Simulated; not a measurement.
# GaN (F-43m): H_i (bond centre, by N), q = −1

One charge state (−1) of a hydrogen interstitial in GaN (F-43m), run in a cell of 54 host atoms with 1 H put in.

Main program and level: unnamed code; plane-wave PAW DFT, r2SCAN; relaxation and single points of a defect supercell at fixed charge in a uniform background.

## (1) Starting point

The cell holds 55 atoms: 27 Ga, 27 N and 1 H. Its edges and angles: a = 9.542 Å, b = 9.542 Å, c = 9.542 Å, α = 60.0°, β = 60.0°, γ = 60.0°. It derives from GaN (space group F-43m). Nearest the centre at fractional (0.375, 0.542, 0.375): H55 at 0.00 Å, Ga33 at 0.97 Å, N28 at 0.97 Å, N34 at 2.45 Å, N16 at 2.45 Å, N32 at 2.45 Å, Ga45 at 2.45 Å, Ga29 at 2.45 Å. The cell carries charge −1.

Structure file:

```xyz
55
Lattice="0.0000 6.7473 6.7473 6.7473 0.0000 6.7473 6.7473 6.7473 0.0000" Properties=species:S:1:pos:R:3 pbc="T T T"
Ga    0.0000    0.0000    0.0000
N     1.1245    1.1245    1.1245
Ga    2.2491    2.2491    0.0000
N     3.3736    3.3736    1.1245
Ga    4.4982    4.4982    0.0000
N     5.6227    5.6227    1.1245
Ga    2.2491    0.0000    2.2491
N     3.3736    1.1245    3.3736
Ga    4.4982    2.2491    2.2491
N     5.6227    3.3736    3.3736
Ga    6.7473    4.4982    2.2491
N     7.8718    5.6227    3.3736
Ga    4.4982    0.0000    4.4982
N     5.6227    1.1245    5.6227
Ga    6.7473    2.2491    4.4982
N     7.8718    3.3736    5.6227
Ga    8.9964    4.4982    4.4982
N    10.1209    5.6227    5.6227
Ga    0.0000    2.2491    2.2491
N     1.1245    3.3736    3.3736
Ga    2.2491    4.4982    2.2491
N     3.3736    5.6227    3.3736
Ga    4.4982    6.7473    2.2491
N     5.6227    7.8718    3.3736
Ga    2.2491    2.2491    4.4982
N     3.3736    3.3736    5.6227
Ga    4.4982    4.4982    4.4982
N     5.6227    5.6227    5.6227
Ga    6.7473    6.7473    4.4982
N     7.8718    7.8718    5.6227
Ga    4.4982    2.2491    6.7473
N     5.6227    3.3736    7.8718
Ga    6.7473    4.4982    6.7473
N     7.8718    5.6227    7.8718
Ga    8.9964    6.7473    6.7473
N    10.1209    7.8718    7.8718
Ga    0.0000    4.4982    4.4982
N     1.1245    5.6227    5.6227
Ga    2.2491    6.7473    4.4982
N     3.3736    7.8718    5.6227
Ga    4.4982    8.9964    4.4982
N     5.6227   10.1209    5.6227
Ga    2.2491    4.4982    6.7473
N     3.3736    5.6227    7.8718
Ga    4.4982    6.7473    6.7473
N     5.6227    7.8718    7.8718
Ga    6.7473    8.9964    6.7473
N     7.8718   10.1209    7.8718
Ga    4.4982    4.4982    8.9964
N     5.6227    5.6227   10.1209
Ga    6.7473    6.7473    8.9964
N     7.8718    7.8718   10.1209
Ga    8.9964    8.9964    8.9964
N    10.1209   10.1209   10.1209
H     6.1850    5.0605    6.1850
```

Known beforehand: the electronic dielectric constant, 6.00, and the static one, 10.56, computed on the host (DFPT, PBEsol, on the r2SCAN cell), and a cell off the functional's own equilibrium shifts the ionic part.

The cell's shortest repeat is 9.5 Å.

## (2) Geometry, r2SCAN

Each atom starts 0.05 Å or so off its site in a random direction: a symmetric start keeps its symmetry, and would miss off-centre moves and Jahn–Teller distortions. Forces are taken on a 2×2×2 shifted mesh. The cell holds 1 electron more than the neutral one, with a uniform background that keeps it neutral on the whole.

File qm1.relax/input.yaml:

```yaml
crystal:
  lattice:
    - [0.0, 2.24909694, 2.24909694]
    - [2.24909694, 0.0, 2.24909694]
    - [2.24909694, 2.24909694, 0.0]
  atoms:
    - { symbol: Ga, position: [0.0, 0.0, 0.0] }
    - { symbol: "N", position: [0.25, 0.25, 0.25] }
  supercell: [3, 3, 3]
  defects: [{ interstitial: { symbol: H, position: [0.375, 0.541667, 0.375] } }]
total_charge: -1
basis:
  ecutwfc: 500
  xc_grid: 2
hamiltonian:
  xc: r2scan
  pseudopotentials: { kind: paw, paw: { folder: soft_1 } }
kpoints:
  mp_grid: { grid: [2, 2, 2], shift: [0.5, 0.5, 0.5] }
scf:
  occupations: { method: fixed }
  max_iter: 60
output:
  forces: true
  charged_corrections: { epsilon: 6.0, static_epsilon: 10.56 }
relax:
  f_tol: 0.02
  max_steps: 80
  random_displacement: { amplitude: 0.05, seed: 4795 }
checkpoint:
  write: "../qm1.relax.run"
  compress: false
  write_wavefunctions: true
  write_every: 100000
```

Command:

```
> dft run input.yaml --threads 4 --pin off --max-ram 15073MiB --backend cpu --events-out ev --progress --plain --runs-dir out
```

Numbers of over 12 decimals in the logs are rounded to 6 here.

What it wrote:

```text
[... repeated set-up lines and file paths are left out, and long positions are rounded to six places ...]
Engine: dft, aarch64-unknown-linux-gnu
Pseudopotentials: kind: paw
Pseudopotential: Ga, paw, valence charge 13, recommended cutoff 500 eV (meta_gga), soft_1/Ga.paw
Pseudopotential: N, paw, valence charge 5, recommended cutoff 500 eV (meta_gga), soft_1/N.paw
Pseudopotential: H, paw, valence charge 1, recommended cutoff 500 eV (meta_gga), soft_1/H.paw
Functional definition: r2SCAN
  parameter k0 = 0.174
  parameter k1 = 0.065
  parameter a1 = 4.9479
  exchange = r2scan_x(k0 = k0, k1 = k1, a1 = a1)
  correlation = r2scan_c
Crystal: 55 atoms, lattice volume = 614.353 Å³
Basis set: ecut = 500 eV, 15593 PW (Γ), exchange–correlation on 144×144×144 points (8 copies of the dense FFT grid, shifted against one another)
Bands: 299, of which v1, the nominal top of the filled ones, is band 244 counted from 1 (243 counted from 0)
Symmetry: 1 space group operations
k-points: 4 of 8 (time reversal used)
Non-local potential: Ga, projectors of the file, l = 0: 2, l = 1: 2, l = 2: 3, l = 3: 1
Non-local potential: N, projectors of the file, l = 0: 2, l = 1: 2, l = 2: 1
Non-local potential: H, projectors of the file, l = 0: 2, l = 1: 1
PAW form: soft (Blöchl's): semilocal exchange-correlation on the pseudo side does not see the compensation charge
PAW frozen core: Ga, regenerated for the run's functional (the file was generated under x = pbe(κ = 0.804, μ = 0.219515), c = pbe(β = 0.066725))
PAW frozen core: N, regenerated for the run's functional (the file was generated under x = pbe(κ = 0.804, μ = 0.219515), c = pbe(β = 0.066725))
PAW one-centre angular grid: Ga, 590 points (default); XC on 160 Gauss nodes
PAW one-centre angular grid: N, 302 points (default); XC on 160 Gauss nodes
PAW one-centre angular grid: H, 302 points (default); XC on 160 Gauss nodes
Initial density: superposition of atomic densities (chi_scale 0.1, normalization cell, long waves kept (reshape's long-wave potential 0.03 eV rms))
Initial wavefunctions: pseudopotential atomic-orbital guess
Functional: x = r2scan, c = r2scan; τ floored in thin density (d = 2e-4 eV/Å³)
SCF iter   1: F=—  HF=-112762.258689 eV  |F-HF|=—  |Δ(HF+E_count)|=         —  Δρ=1.11e-1  dr2=6.52e1  dr2_τ=8.14e0  ethr=3.10e-3  ⟨swp⟩=5.0  Hψ=4117  notcnv=0  defer=203
preconditioner: auto → Resta (q_TF=auto, 2.626 Å⁻¹)  ε∞=4.5  [insulator: Δε(μ)=0.560 eV  Ē_g=17.791 eV  n_scr=168 (ndim 8)  ℏωp=33.1 eV  f_vac=0.000  ε∞_Penn≈4.5]
SCF iter   2: F=—  HF=-112749.460824 eV  |F-HF|=—  |Δ(HF+E_count)|=    1.28e1  Δρ=4.97e-2  dr2=8.60e0  dr2_τ=1.01e0  ethr=3.10e-3  ⟨swp⟩=3.0  Hψ=2315  notcnv=0  defer=210
SCF iter   3: F=—  HF=-112750.683452 eV  |F-HF|=—  |Δ(HF+E_count)|=    1.22e0  Δρ=1.78e-2  dr2=1.40e0  dr2_τ=9.34e-2  ethr=1.76e-3  ⟨swp⟩=2.0  Hψ=1987  notcnv=0  defer=210
SCF iter   4: F=—  HF=-112750.661424 eV  |F-HF|=—  |Δ(HF+E_count)|=   2.20e-2  Δρ=3.42e-3  dr2=6.49e-2  dr2_τ=6.05e-3  ethr=2.88e-4  ⟨swp⟩=2.0  Hψ=1986  notcnv=0  defer=211
SCF iter   5: F=—  HF=-112750.674662 eV  |F-HF|=—  |Δ(HF+E_count)|=   1.32e-2  Δρ=2.31e-3  dr2=1.86e-2  dr2_τ=1.09e-3  ethr=1.33e-5  ⟨swp⟩=3.0  Hψ=1993  notcnv=0  defer=212
SCF iter   6: F=—  HF=-112750.672818 eV  |F-HF|=—  |Δ(HF+E_count)|=   1.84e-3  Δρ=6.94e-4  dr2=3.17e-3  dr2_τ=1.06e-4  ethr=3.80e-6  ⟨swp⟩=2.0  Hψ=1985  notcnv=0  defer=212
SCF iter   7: F=—  HF=-112750.672786 eV  |F-HF|=—  |Δ(HF+E_count)|=   3.22e-5  Δρ=1.93e-4  dr2=2.27e-4  dr2_τ=2.43e-5  ethr=6.50e-7  ⟨swp⟩=2.0  Hψ=2180  notcnv=0  defer=212
SCF iter   8: F=-112750.672765 eV  HF=-112750.672756 eV  |F-HF|=8.66e-6  |Δ(HF+E_count)|=   2.95e-5  Δρ=4.80e-5  dr2=8.37e-6  dr2_τ=3.86e-7  ethr=2.05e-9  ⟨swp⟩=3.0  Hψ=4895  notcnv=0
SCF 1 converged in 8 iterations: F = -112750.672765 eV  dr2 = 8.37e-6
  greatest PAW one-centre occupation: 0.995 electrons in one spin orbital (limit 2), on the Ga atom at site 32 (counted from 0), in its partial waves of l = 2
relax step   1: F+E_penalty+E_count = -112750.67276514 eV  Δ(F+E_penalty+E_count) = +0.000e0 eV  max|allowed force component| = 2.792e1 eV/Å  Δτ_max = 0.0000 Å  (8 SCF iters, dr2 threshold 1.00e-5 eV, accepted)
[... the SCF cycles and remarks between the steps are left out from here to the last step ...]
relax step   2: F+E_penalty+E_count = -112757.99756293 eV  Δ(F+E_penalty+E_count) = -7.325e0 eV  max|allowed force component| = 1.030e1 eV/Å  Δτ_max = 0.1276 Å  (6 SCF iters, dr2 threshold 1.00e-4 eV, accepted)
relax step   3: F+E_penalty+E_count = -112760.88167274 eV  Δ(F+E_penalty+E_count) = -2.884e0 eV  max|allowed force component| = 3.895e0 eV/Å  Δτ_max = 0.1712 Å  (7 SCF iters, dr2 threshold 1.00e-4 eV, accepted)
relax step   4: F+E_penalty+E_count = -112761.92747804 eV  Δ(F+E_penalty+E_count) = -1.046e0 eV  max|allowed force component| = 8.801e-1 eV/Å  Δτ_max = 0.1992 Å  (6 SCF iters, dr2 threshold 1.00e-4 eV, accepted)
relax step   5: F+E_penalty+E_count = -112762.02840830 eV  Δ(F+E_penalty+E_count) = -1.009e-1 eV  max|allowed force component| = 5.227e-1 eV/Å  Δτ_max = 0.1275 Å  (6 SCF iters, dr2 threshold 4.84e-5 eV, accepted)
relax step   6: F+E_penalty+E_count = -112762.05425457 eV  Δ(F+E_penalty+E_count) = -2.585e-2 eV  max|allowed force component| = 1.815e-1 eV/Å  Δτ_max = 0.1108 Å  (6 SCF iters, dr2 threshold 1.71e-5 eV, accepted)
relax step   7: F+E_penalty+E_count = -112762.06430173 eV  Δ(F+E_penalty+E_count) = -1.005e-2 eV  max|allowed force component| = 6.667e-2 eV/Å  Δτ_max = 0.0272 Å  (6 SCF iters, dr2 threshold 3.98e-6 eV, accepted)
relax step   8: F+E_penalty+E_count = -112762.06475367 eV  Δ(F+E_penalty+E_count) = -4.519e-4 eV  max|allowed force component| = 1.743e-2 eV/Å  Δτ_max = 0.0052 Å  (5 SCF iters, dr2 threshold 5.36e-7 eV, accepted)
iter 1 solved again at ethr=9.51e-11 eV; its pass at ethr=3.10e-3 eV (dr2=4.64e-7 eV) is discarded
SCF iter   1: F=—  HF=-112762.064754 eV  |F-HF|=—  |Δ(HF+E_count)|=         —  Δρ=9.33e-6  dr2=4.64e-7  dr2_τ=2.44e-8  ethr=9.51e-11  ⟨swp⟩=1.0  Hψ=3020  notcnv=0  defer=197
SCF iter   2: F=—  HF=-112762.064754 eV  |F-HF|=—  |Δ(HF+E_count)|=   1.15e-8  Δρ=4.51e-6  dr2=1.44e-7  dr2_τ=5.95e-9  ethr=9.50e-11  ⟨swp⟩=2.0  Hψ=1975  notcnv=0  defer=197
SCF iter   3: F=-112762.064754 eV  HF=-112762.064754 eV  |F-HF|=5.21e-9  |Δ(HF+E_count)|=   2.86e-8  Δρ=2.40e-6  dr2=3.71e-8  dr2_τ=1.53e-9  ethr=2.05e-11  ⟨swp⟩=4.0  Hψ=3553  notcnv=0
SCF 9 converged in 3 iterations: F = -112762.064754 eV  dr2 = 3.71e-8
relax step   9: F+E_penalty+E_count = -112762.06475381 eV  Δ(F+E_penalty+E_count) = -1.418e-7 eV  max|allowed force component| = 1.726e-2 eV/Å  Δτ_max = 0.0000 Å  (3 SCF iters, accepted)
NSCF: frozen V_eff on 4 k-points
the band table was solved once a step of the walk had ended and its energy, with any forces and stress, was formed, with the checks that follow a solve (4648 applications of the Hamiltonian). They found nothing against the state; [...]
iter 1 solved again at ethr=7.59e-12 eV; its pass at ethr=3.10e-3 eV (dr2=3.71e-8 eV) is discarded
SCF iter   1: F=—  HF=-112762.064754 eV  |F-HF|=—  |Δ(HF+E_count)|=         —  Δρ=2.40e-6  dr2=3.71e-8  dr2_τ=1.53e-9  ethr=7.59e-12  ⟨swp⟩=1.0  Hψ=3320  notcnv=0
SCF iter   2: F=-112762.064754 eV  HF=-112762.064754 eV  |F-HF|=4.63e-9  |Δ(HF+E_count)|=   6.24e-9  Δρ=1.48e-6  dr2=1.64e-8  dr2_τ=3.06e-10  ethr=7.59e-12  ⟨swp⟩=4.0  Hψ=3183  notcnv=0
SCF 10 converged in 2 iterations: F = -112762.064754 eV  dr2 = 1.64e-8
NSCF: frozen V_eff on 4 k-points
the band table was solved once a step of the walk had ended and its energy, with any forces and stress, was formed, with the checks that follow a solve (3567 applications of the Hamiltonian). They found nothing against the state; [...]
SCF converged after 2 iterations
Free energy (F): -112762.064754 eV
Harris-Foulkes:  -112762.064754 eV  (|F-HF|=4.63e-9)
Internal energy: -112762.064754 eV  (E = F + TS)
E sigma→0 (E₀):  -112762.064754 eV
Fermi energy:    12.796192 eV
--- Per-component energies (eV) ---
  E_band       = -389.603359
  E_kinetic    = 6540.579640
  E_local      = -38226.436885  (includes V_loc(G=0)·N_el)
  E_nonlocal   = -1432.446212
  E_hartree    = 24265.981488
  E_xc         = -3154.576017
  E_vxc        = -3819.069959  (∫ρ·V_xc dr)
  E_paw        = -57811.453713  (= ΣΔE_a)
  E_vpaw       = -12192.973246  (= ΣTr[D̂ρ^β])
  E_aug_tail   = 0.000433  (compensation charges beyond the density's cutoff)
  E_vtau       = 208.779363  (kinetic-family band-sum trace: ∫τ·v_τ [+ j·A + Jᵃ·Aᵃ] dr)
  E_ewald      = -42925.282474
  E_core_change = -18.431014  (= ΣΔE_core)
  E_smearing   = -0.000000  (= −TS)
  E_closure    = -0.000000  (closes the sum)
  E_deformation_potential = -18.137281  (in the stress; not in F)
  Σ components = -112762.064754   (vs F -112762.064754, Δ=0.00e0)
--- Forces (eV/Å), atoms counted from 1 ---
  atom   1  Ga     0.00203367    -0.00056416    -0.00083251
  atom   2  N      0.00226884    -0.00154484     0.00231084
  [... 13 atoms left out ...]
  atom  16  N     -0.00459875     0.00239718    -0.00457018
  [... 10 atoms left out ...]
  atom  27  Ga     0.00271480     0.01617001     0.00891216
  atom  28  N      0.01701292    -0.00961778     0.00156022
  atom  29  Ga    -0.01728967    -0.00643366     0.01057142
  [... 2 atoms left out ...]
  atom  32  N     -0.00335319     0.00374981    -0.00228659
  atom  33  Ga     0.00619903    -0.00465664     0.00446275
  atom  34  N     -0.00610155     0.00356145    -0.00212696
  [... 10 atoms left out ...]
  atom  45  Ga     0.00596852    -0.00771517    -0.01342623
  [... 5 atoms left out ...]
  atom  51  Ga     0.00654094    -0.00431156     0.00118566
  [... 3 atoms left out ...]
  atom  55  H     -0.01260117     0.01203191    -0.00909459
  max |Σ_I F_I| component: 2.78e-3 eV/Å
--- Charged-cell corrections in eV (Makov–Payne, q = -1.000 e, ε = 10.560) ---
  F (periodic)     = -112762.064754  (uncorrected; the corrections below are reported, never added to it)
  E_corr1          = +0.231646  (monopole, q²α_M/2εL)
  F Makov-Payne    = -112761.833108  (F + E_corr1; no measured alignment; for a localised charge, not one spread in a band: unchecked)
  no potential alignment in this run, which stands beside a crystal: run the host's input off dft write-host-input, and read the two finished runs by dft place-levels (neither reads a slab, a wire or a sheet, whose cell leaves a vacuum)
--- Band table (eV) ---
  k-point 0: bands = ["-7.4467", "-7.0853", "-6.7683", "-6.6049", [... 291 left out ...] "19.1177", "19.7549", "19.7819", "19.8648"]
  k-point 1: bands = ["-7.3662", "-7.0360", "-6.8815", "-6.7386", [... 291 left out ...] "19.1404", "19.2394", "19.5175", "19.5368"]
  [... further k-points left out ...]
--- Relaxed structure (9 steps of the walk, 9 accepted, 0 SCFs on fresh bases) ---
  F+E_penalty+E_count = -112762.06475381 eV   max|allowed force component| = 1.726e-2 eV/Å
  atoms:
    - { symbol: Ga, position: [-0.000392, 0.003012, -0.000766] }
    - { symbol: N, position: [0.081269, 0.089994, 0.080893] }
    [... 13 atoms left out ...]
    - { symbol: N, position: [0.072907, 0.763539, 0.414995] }
    [... 10 atoms left out ...]
    - { symbol: Ga, position: [0.332902, 0.323796, 0.332541] }
    - { symbol: N, position: [0.442003, 0.340569, 0.441443] }
    - { symbol: Ga, position: [0.333081, 0.324039, 0.676524] }
    [... 2 atoms left out ...]
    - { symbol: N, position: [0.415340, 0.763520, 0.072551] }
    - { symbol: Ga, position: [0.324362, 0.694794, 0.324004] }
    - { symbol: N, position: [0.415474, 0.763738, 0.415163] }
    [... 10 atoms left out ...]
    - { symbol: Ga, position: [0.676992, 0.324038, 0.332665] }
    [... 5 atoms left out ...]
    - { symbol: Ga, position: [0.663123, 0.669790, 0.332237] }
    [... 3 atoms left out ...]
    - { symbol: H, position: [0.397277, 0.474922, 0.396971] }
```

Run time: 7.8 min. Hardware: 4 threads of Arm Neoverse V2, shared host; peak memory 5.2 GiB.

Relaxation path:

```csv
step,energy less that of the first step (eV),largest force component (eV/Å)
1,0.0000,27.9219
2,-7.3248,10.3041
3,-10.2089,3.8951
4,-11.2547,0.8801
5,-11.3556,0.5227
6,-11.3815,0.1815
7,-11.3915,0.0667
8,-11.3920,0.0174
9,-11.3920,0.0173
```

The atoms that moved most (Å, from the sites as typed, ahead of the random displacement, the mean shift of all atoms taken out):

```csv
atom,dx,dy,dz,length
N28,-0.344,0.338,-0.343,0.592
H55,-0.300,0.298,-0.300,0.519
Ga33,0.129,-0.124,0.129,0.220
N34,0.085,-0.019,0.084,0.121
N16,0.082,-0.082,0.021,0.118
N32,0.021,-0.082,0.082,0.118
Ga27,-0.068,-0.009,-0.068,0.096
Ga45,-0.065,0.065,0.007,0.092
```

The largest force component ends at 0.0173 eV/Å, within the tolerance of 0.02 eV/Å. The energy fell by 11.39 eV, counted from the randomly displaced start.

Neighbours of H55 at the end:

```csv
atom,distance (Å)
N28,1.047
Ga33,1.713
Ga29,2.230
Ga45,2.231
Ga27,2.233
N16,2.935
N32,2.935
N34,2.940
```

(Continued in part 2 of 2.)

[Logs are printed without paths, hosts, clocks, repeated set-up lines and the standing remarks that a program may print on its own settings, such as how far it seeks lower states.]

[Hosts, paths, dates, database ids (printed as entryN), source tags and the programs' standing remarks are cut or masked in the printed files.]

[A defect's name tells the site on which it was built; relaxed atoms can leave that site.]

[For some hosts the program warned that the k-mesh of the response run may be too coarse for force constants and the static dielectric constant; such warnings are not shown here.]
